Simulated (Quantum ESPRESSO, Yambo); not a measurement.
# LiBr (Fm-3m): Bethe-Salpeter spectra with Yambo, part 2 of 4

Wanted: excitons and ε₂ of LiBr (Fm-3m), with cost.

Quantum ESPRESSO 7.5 and Yambo 5.3.0; PBE and many-body steps on it, plane waves. Known limits of the many-body steps: not at the basis limit; no spin-orbit coupling; coarse k mesh; bindings not settled in the k mesh.

So far. Step 4 (Screening and self-energy, 4×4×4 mesh, 104 bands …): The gap on the mesh goes from 4.94 eV to 7.83 eV, a correction of +2.90 eV. Step 5 (Empty states on the mesh, 4×4×4 mesh, 19 bands): On this mesh the gap is 4.938 eV.

**7. Excitons**

Light makes an electron and a hole together. The Bethe-Salpeter equation adds their screened attraction and their exchange, in a window of bands around the gap.

This step: Bethe-Salpeter equation on PBE with a scissors shift, plane waves, norm-conserving pseudopotentials.

bse3.in

```
optics
bss
bse
em1s
dipoles
rim_cut
RandQpts= 1000000
RandGvec= 1 RL
Chimod= "HARTREE"
BSKmod= "SEX"
BSEmod= "resonant"
BSSmod= "d"
BSENGexx= 20 Ry
BSENGBlk= 4 Ry
% BSEQptR
 1 | 1 |
%
% BSEBands
 8 | 11 |
%
% BEnRange
 0 | 10 | eV
%
% BDmRange
 0.1 | 0.1 | eV
%
BEnSteps= 101
% BLongDir
 1 | 0 | 0 |
%
% BndsRnXs
 7 | 19 |
%
NGsBlkXs= 4 Ry
% LongDrXs
 1 | 1 | 1 |
%
% KfnQP_E
 2.896 | 1.0 | 1.0 |
%
WRbsWF
FFTGvecs= 34 Ry
```

Launch:

```console
> OMP_NUM_THREADS=1 mpirun -n 8 yambo -F bse3.in -J bse3 -C bse3 > bse3.log
```

The log of the run:

```text
 Yambo, version 5.3.0

 [02] CORE Variables Setup
 =========================

  [... cell, symmetries and grids as in the set-up ...]

  [02.05] Energies & Occupations
  ==============================

  [X] === General ===
  [X] Electronic Temperature                        :  0.000000  0.000000 [eV K]
  [X] Bosonic    Temperature                        :  0.000000  0.000000 [eV K]
  [X] Finite Temperature mode                       : no
  [X] El. density                                   :  0.48050E+24 [cm-3]
  [X] Fermi Level                                   :  3.688161 [eV]

  [X] === Gaps and Widths ===
  [X] Conduction Band Min                           :  4.938103 [eV]
  [X] Valence Band Max                              :  0.000000 [eV]
  [X] Filled Bands                                  :  10
  [X] Empty Bands                                   :  11  19
  [X] Direct Gap                                    :  4.938103 [eV]
  [X] Direct Gap localized at k                     :  1
  [X] Indirect Gap                                  :  4.938103 [eV]
  [X] Indirect Gap between kpts                     :  1  1
  [X] Last valence band width                       :  1.136711 [eV]
  [X] 1st conduction band width                     :  3.078078 [eV]

 [03] Transferred momenta grid and indexing
 ==========================================

 [BZ sampling] Q-grid is User defined and/or read from the database

 IBZ Q-points                                      :   8
 BZ  Q-points                                      :   64

 K/Q-points units:
 rlu = crystal or reduced units; cc = cartesian coordinates; iku = interal k-units

 Q [1]          [rlu]:  0.000000  0.000000  0.000000
 Q [2]          [rlu]: -0.97745E-17 -0.97745E-17  0.25000
 Q [3]          [rlu]:  0.19549E-16  0.19549E-16 -0.50000
 Q [4]          [rlu]: -0.12908E-17  0.25000      0.25000
 Q [5]          [rlu]:  0.21767E-16  0.25000      0.50000
 Q [6]          [rlu]:  0.19549E-16  0.25000     -0.25000
 Q [7]          [rlu]:  0.25816E-17 -0.50000     -0.50000
 Q [8]          [rlu]:  0.250000 -0.500000 -0.250000

  [03.01] X + BSE indexes
  =======================

   [03.01.01] Sigma indexes
   ========================

 [04] Coloumb potential Random Integration (RIM)
 ===============================================

  [04.01] RIM initialization
  ==========================

  * Diagonal components only detected *

  8 x (sBL volume)        :  0.110387 [a.u.]
  sBZ random points       :  1000000
  Points outside the sBZ  :   7968281
  RL volume               :  0.883094 [a.u.]
  Integrated volume       :  0.886609 [a.u.]

  [04.02] RIM integrals
  =====================

  Gamma point sphere radius             :  0.087014 [a.u.]
  Points outside the sphere             :   800476
  [Int_sBZ(q=0) 1/q^2]*(Vol_sBZ)^(-1/3) =:  7.776341
                                 should be <:  7.795600

  Summary of Coulomb integrals for non-metallic bands |Q|[au] RIM/Bare

  Q [1] 0.100000E-4 0.997530 * Q [2] 0.261708 1.068455
  Q [4] 0.302194 1.066792 * Q [6] 0.427367 1.029758
  Q [5] 0.501132 1.022667 * Q [3] 0.523415 1.020719
  Q [7] 0.604388 1.017590 * Q [8] 0.675726 1.014588

 [05] External/Internal QP corrections
 =====================================

 [QP_apply] Action to be applied: USER defined scissor

  [05.01]  QP corrections report
  ==============================

  [K+QP] === General ===
  [K+QP] Electronic Temperature                     :  0.000000  0.000000 [eV K]
  [K+QP] Bosonic    Temperature                     :  0.000000  0.000000 [eV K]
  [K+QP] Finite Temperature mode                    : no
  [K+QP] El. density                                :  0.48050E+24 [cm-3]
  [K+QP] Fermi Level                                :  0.000000 [eV]

  [K+QP] === Gaps and Widths ===
  [K+QP] Conduction Band Min                        :  7.834103 [eV]
  [K+QP] Valence Band Max                           :  0.000000 [eV]
  [K+QP] Filled Bands                               :  10
[...]

 [11] Game Over & Game summary
```

This step gave:

```
transitions in the window                                      : 192
direct gap of the transition levels                            : 7.834 eV
lowest state                                                   : 6.981 eV
first strong exciton (over a fiftieth of the strongest listed) : 6.981 eV
binding of the lowest state below the direct gap               : 0.8534 eV
Coulomb term of one mesh cell                                  : 0.8946 eV
```

The binding is 0.95 times the screened Coulomb term of one mesh cell (0.89 eV), so it is not shown settled.

The lowest state lies at 6.981 eV, 0.853 eV under the direct gap.

Lines within 3 meV are set at the lowest of them, and the highest group, which the list may cut short, is left out. Exciton lines, with heights relative to the strongest:

| position (eV) | lines merged | strength, relative |
| --- | --- | --- |
| 6.981 | 3 | 54 |
| 7.770 | 3 | 100 |
| 7.963 | 3 | 0.0 |
| 7.983 | 2 | 0.0 |
| 8.240 | 3 | 3.9 |
| 8.259 | 5 | 0.0 |
| 8.317 | 3 | 0.0 |

The ε₂ has structure finer than the step of the table below, so its rows give means over 0.5 eV, whole bins alone (the curve runs from 0 to 10 eV). Peaks (eV: height): BSE 7.00: 11.1, 7.80: 19.1, 9.20: 15.1; no electron-hole interaction 7.80: 2.34, 9.00: 12.1.

Field along x; broadening 0.1 eV; transition window only. Limits: finite bands, cutoff and mesh; no spin-orbit coupling; coarse k mesh; exciton not shown settled in the k mesh. ε₂ against photon energy; means over each step:

| photon energy (eV) | BSE | no electron-hole interaction |
| --- | --- | --- |
| 0.5 | 0.00957 | 0.00651 |
| 1.0 | 0.0110 | 0.00729 |
| 1.5 | 0.0128 | 0.00822 |
| 2.0 | 0.0151 | 0.00934 |
| 2.5 | 0.0180 | 0.0107 |
| 3.0 | 0.0220 | 0.0124 |
| 3.5 | 0.0274 | 0.0146 |
| 4.0 | 0.0354 | 0.0174 |
| 4.5 | 0.0476 | 0.0212 |
| 5.0 | 0.0683 | 0.0264 |
| 5.5 | 0.109 | 0.0339 |
| 6.0 | 0.212 | 0.0458 |
| 6.5 | 0.826 | 0.0668 |
| 7.0 | 5.64 | 0.116 |
| 7.5 | 5.62 | 0.519 |
| 8.0 | 6.71 | 1.21 |
| 8.5 | 1.09 | 2.10 |
| 9.0 | 5.54 | 7.32 |
| 9.5 | 4.18 | 1.33 |

**8. Triplet (no exchange term)**

bse4.in, as its differences from bse3.in of step 7:

```diff
@@ -12,3 +12,3 @@
 BSSmod= "d"
-BSENGexx= 20 Ry
+BSENGexx= 1 RL
 BSENGBlk= 4 Ry
```

Launch:

```console
> OMP_NUM_THREADS=1 mpirun -n 8 yambo -F bse4.in -J bse4,bse3_W -C bse4 > bse4.log
```

The log of the run:

```text
 Yambo, version 5.3.0

 [02] CORE Variables Setup
 =========================

  [... cell, symmetries and grids as in the set-up ...]

  [02.05] Energies & Occupations
  ==============================

  [X] === General ===
  [X] Electronic Temperature                        :  0.000000  0.000000 [eV K]
  [X] Bosonic    Temperature                        :  0.000000  0.000000 [eV K]
  [X] Finite Temperature mode                       : no
  [X] El. density                                   :  0.48050E+24 [cm-3]
  [X] Fermi Level                                   :  3.688161 [eV]

  [X] === Gaps and Widths ===
  [X] Conduction Band Min                           :  4.938103 [eV]
  [X] Valence Band Max                              :  0.000000 [eV]
  [X] Filled Bands                                  :  10
  [X] Empty Bands                                   :  11  19
  [X] Direct Gap                                    :  4.938103 [eV]
  [X] Direct Gap localized at k                     :  1
  [X] Indirect Gap                                  :  4.938103 [eV]
  [X] Indirect Gap between kpts                     :  1  1
  [X] Last valence band width                       :  1.136711 [eV]
  [X] 1st conduction band width                     :  3.078078 [eV]

 [03] Transferred momenta grid and indexing
 ==========================================

 IBZ Q-points                                      :   8
 BZ  Q-points                                      :   64

 K/Q-points units:
 rlu = crystal or reduced units; cc = cartesian coordinates; iku = interal k-units

 Q [1]          [rlu]:  0.000000  0.000000  0.000000
 Q [2]          [rlu]: -0.97745E-17 -0.97745E-17  0.25000
 Q [3]          [rlu]:  0.19549E-16  0.19549E-16 -0.50000
[...]

 [11] Game Over & Game summary
[key lines of the parts left out:]
```

The lowest triplet lies at 6.926 eV; without spin-orbit coupling triplets are dark, so no spectrum is read.

**9. Empty states on the mesh, 6×6×6 mesh, 19 bands**

This step: Quantum ESPRESSO 7.5; DFT, PBE, plane waves, norm-conserving pseudopotentials.

pw.in

```
&control
  calculation = 'nscf'
  prefix = 'x'
  outdir = 'o'
  pseudo_dir = 'pseudo'
/
&system
  ibrav = 0
  nat = 2
  ntyp = 2
  ecutwfc = 76.0
  nbnd = 19
  force_symmorphic = .true.
/
&electrons
  conv_thr = 1e-9
  electron_maxstep = 80
  diago_full_acc = .true.
  diago_thr_init = 5e-6
/
ATOMIC_SPECIES
  Li 6.94 Li.upf
  Br 79.904 Br.upf
CELL_PARAMETERS angstrom
  0.0000000000 2.7506500000 2.7506500000
  2.7506500000 0.0000000000 2.7506500000
  2.7506500000 2.7506500000 0.0000000000
ATOMIC_POSITIONS crystal
  Li 0.0000000000 0.0000000000 0.0000000000
  Br 0.5000000000 0.5000000000 0.5000000000
K_POINTS automatic
  6 6 6 0 0 0
```

Launch:

```console
> OMP_NUM_THREADS=1 mpirun -n 8 pw.x -nk 4 -in pw.in > pw.out
```

The log of the run:

```text
[banner, memory and clock lines left out]
Program PWSCF v.7.5 starts

     Atomic positions and unit cell read from directory:
     o/x.save/

     Message from routine setup:
     using ibrav=0 with symmetry is DISCOURAGED, use correct ibrav instead

     bravais-lattice index     =            0
     lattice parameter (alat)  =       7.3510  a.u.
     unit-cell volume          =     280.8876 (a.u.)^3
     number of atoms/cell      =            2
     number of atomic types    =            2
     number of electrons       =        20.00
[...]
-55.1748 -55.1748 -55.1720 -55.1720 -55.1720 -40.6645  -9.6375   2.7517
     3.6171   3.6171   9.4065  13.2713  13.6636  13.6636  15.2892  15.2892
    16.4360  19.6491  19.6491

          k = 0.2357 0.2357-0.2357 (  3136 PWs)   bands (ev):

   -55.1748 -55.1748 -55.1720 -55.1720 -55.1720 -40.6640  -9.4035   1.3843
     3.4869   3.4869   9.5599  12.2979  12.2979  14.2103  16.9874  17.1771
    17.1771  22.6672  23.3857

          k =-0.3536-0.3536 0.3536 (  3142 PWs)   bands (ev):

     [... further k-points ...]

     highest occupied, lowest unoccupied level (ev):     3.6882    8.6263

     XML data file, pseudopotentials, collected wavefunctions
```

Run time: 1.4 s. Hardware: 8 MPI ranks; peak memory 0.05 GiB.

Numbers from this step:

* gap: 4.938 eV
* k of the valence top: 0, 0, 0
* k of the conduction bottom: 0, 0, 0
* least direct gap: 4.938 eV
* k points computed: 16
* lowest point of the top converged band, above the valence top: 13.24 eV

On this mesh the gap is 4.938 eV.

**10. Conversion and set-up**

This step: Yambo 5.3.0; conversion and set-up on PBE, plane waves, norm-conserving pseudopotentials.

Launch:

```console
> (cd o/x.save; p2y > p2y.log; mv SAVE ../..); yambo > setup.log
```

The log of the run:

```text
 Yambo, version 5.3.0

 [02] CORE Variables Setup
 =========================

  [02.01] Unit cells
  ==================

  Cell kind             :  FCC
  Atoms in the cell     :  Li  Br
  number of Li atoms    :  1
  number of Br atoms    :  1

  List of atomic masses
  Mass of Li    :  6.940000
  Mass of Br    :  79.90400

  List of atomic coordinates    : [cc]
  Li1       :  0.000000  0.000000  0.000000  order 1
  Br1       :  5.197975  5.197975  5.197975  order 2

  Alat factors          :  5.197975  5.197975  5.197975 [a.u.]
  Direct lattice volume :  280.8876 [a.u.]
[...]
Q [ 1]         [rlu]:  0.000000  0.000000  0.000000
 Q [ 2]         [rlu]: -0.25020E-16 -0.25020E-16  0.16667
 Q [ 3]         [rlu]: -0.50040E-16 -0.50040E-16  0.33333
[...]
Q [ 8]         [rlu]:  0.65472E-16  0.16667     -0.33333
 Q [ 9]         [rlu]: -0.54711E-17  0.16667     -0.16667
 Q [10]         [rlu]: -0.17211E-17  0.33333      0.33333
     [... 4 further rows ...]
 Q [15]         [rlu]:  0.166667  0.333333 -0.333333
 Q [16]         [rlu]:  0.166667 -0.500000 -0.333333

  [03.01] X indexes
  =================

   [03.01.01] Sigma indexes
   ========================

 [06] Game Over & Game summary
```

(Continued in part 3 of 4.)

[Paths, hosts, dates, memory and timing lines, banners, echoed tables and standing remarks are left out of the program output.]

[Logs are printed without paths, hosts, clocks, repeated set-up lines and the standing remarks that a program may print on its own settings, such as how far it seeks lower states.]

[Runs of the session that timed out or met a known fault of the program may be left out.]

[Hosts, paths, dates, database ids (printed as entryN), source tags and the programs' standing remarks are cut or masked in the printed files.]
